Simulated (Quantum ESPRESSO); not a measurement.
Records of electronic-structure calculations.

```xyz
5
Lattice="3.876 0.000 0.000 0.000 3.876 0.000 0.000 0.000 3.876" Properties=species:S:1:pos:R:3 pbc="T T T" subject="E(M) of Mn3ZnC" method="PBEsol; plane waves with GBRV 1.5 PBEsol potentials, no spin-orbit coupling (and 1 further level or step)" program="Quantum ESPRESSO 7.5" settings_of_one_run="GBRV 1.5 PBEsol, cutoff 544.23 eV, 8×8×8 k-mesh, 50 bands, fermi-dirac occupations, smearing width 0.136 eV, collinear spin, SCF threshold 1.00e-8, starting moments 3.5 3.5 3.5 0 0 μB" cost="10 runs, 11 min in all on 2 MPI ranks of Intel Xeon Platinum 8375C at 2.90GHz (Ice Lake), shared host (the runs of this entry)" notes="The run is spin-polarised, with a total moment of 6.74 μB a cell (absolute 7.48). All runs start parallel; opposed orders may lie lower." moment_of_the_free_run="6.74 μB a cell" energy_at_zero_total_moment="718 meV a cell over the lowest" delta_e_delta_m2_from_the_lowest_point_to_7p96_and_to_5p69_mu_b="93 and 49 meV/μB²"
Mn    0.000    1.938    1.938
Mn    1.938    1.938    0.000
Mn    1.938    0.000    1.938
Zn    0.000    0.000    0.000
C     1.938    1.938    1.938
```

[Logs and program files are shortened in this print: banners, set-up blocks, solver, clock and traceback lines can be left out without a mark of their own.]

[Logs are printed without paths, hosts, clocks, repeated set-up lines and the standing remarks that a program may print on its own settings, such as how far it seeks lower states.]

[Hosts, paths, dates, database ids (printed as entryN), source tags and the programs' standing remarks are cut or masked in the printed files.]

[Where a cell is said to come from a database of computed structures, the database is the Materials Project.]
